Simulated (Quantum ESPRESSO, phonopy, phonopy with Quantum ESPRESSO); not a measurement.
Computed results, one entry a study.

Grüneisen parameters and expansion of BP (F-43m). Symmetry: F-43m, No. 216, cubic system. Conventional cell: a = 4.488 Å, b = 4.488 Å, c = 4.488 Å, α = 90.00°, β = 90.00°, γ = 90.00°. Nearest to B lie 4 P at 1.94 Å. P has 4 B at 1.94 Å nearest. Farther neighbours are not listed. The calculation used DFT LDA, scalar-relativistic, plane waves, GBRV ultrasoft pseudopotentials in Quantum ESPRESSO 7.5, phonopy with Quantum ESPRESSO 4.10.0 / 7.5 and phonopy 4.10.0, with cutoff 30 Ry, 9×9×9 k-mesh, fixed occupations, 3×3×3 supercell, supercell k mesh 3×3×3, displacement 0.02 Å in one of its runs. The volume expansion coefficient at 300 K is 8.39 1e-6/K, the isothermal bulk modulus at 300 K is 170.7 GPa and the C_P at 300 K is 14.62 J/mol-atom/K. The Grüneisen parameter at 300 K is 0.677. The mean mode Grüneisen parameter at 300 K is 0.655. Near room temperature BP expands by 8.39 × 10⁻⁶/K in volume by LDA, with C_P = 14.6 J/(mol K) per mole of atoms and B_T = 171 GPa. C_P at room temperature is 59 % of the classical 3R an atom, so the stiffest modes are still partly frozen out. The printed pressures lie 0.88 GPa below −dE/dV of the same runs on average, in a series that spans 14 GPa: energy and stress disagree, as they do when the basis is incomplete, so the pressures are not converged. The supercell is 7.9 Å across at its narrowest and was not tested against a larger one: only its own wavevectors are exact, and acoustic branches between them, with the entropy at low temperature, can be off.

Wall times in the study that this comes from, which may hold more runs than are used here (LDA, BP, cutoff 30 Ry), on shared hosts:

| program | run | atoms | k-mesh | supercell | hardware | runs | wall time |
| --- | --- | --- | --- | --- | --- | --- | --- |
| Quantum ESPRESSO's pw.x | SCF | 2 | 6×6×6 | – | 4 MPI ranks of Intel Xeon Platinum 8175M at 2.50GHz (Skylake/Cascade Lake) | 1 | 2.9 s |
| Quantum ESPRESSO's pw.x | cell relaxation | 2 | 10×10×10 | – | 4 MPI ranks of Intel Xeon Platinum 8175M at 2.50GHz (Skylake/Cascade Lake) | 1 | 9.8 s |
| Quantum ESPRESSO's pw.x | SCF | 2 | 12×12×12 | – | 4 MPI ranks of Intel Xeon Platinum 8175M at 2.50GHz (Skylake/Cascade Lake) | 6 | 4.1 to 4.5 s each |
| Quantum ESPRESSO's ph.x | phonons by linear response | 2 | 12×12×12 | – | 4 MPI ranks of Intel Xeon Platinum 8175M at 2.50GHz (Skylake/Cascade Lake) | 6 | 36 to 45 s each |
| Quantum ESPRESSO's pw.x | SCF | 54 in the unit cell | 3×3×3 | 3×3×3 | 2 MPI ranks of Intel Xeon Platinum 8175M at 2.50GHz (Skylake/Cascade Lake) | 7 | 9.1 to 10 min each |

Each time is that of one step. Some steps read the files of earlier runs, which need not all be listed here.

[Hosts, paths, dates, database ids (printed as entryN), source tags and the programs' standing remarks are cut or masked in the printed files.]

[A step with changed settings may run another functional than the one named; its input shows which.]
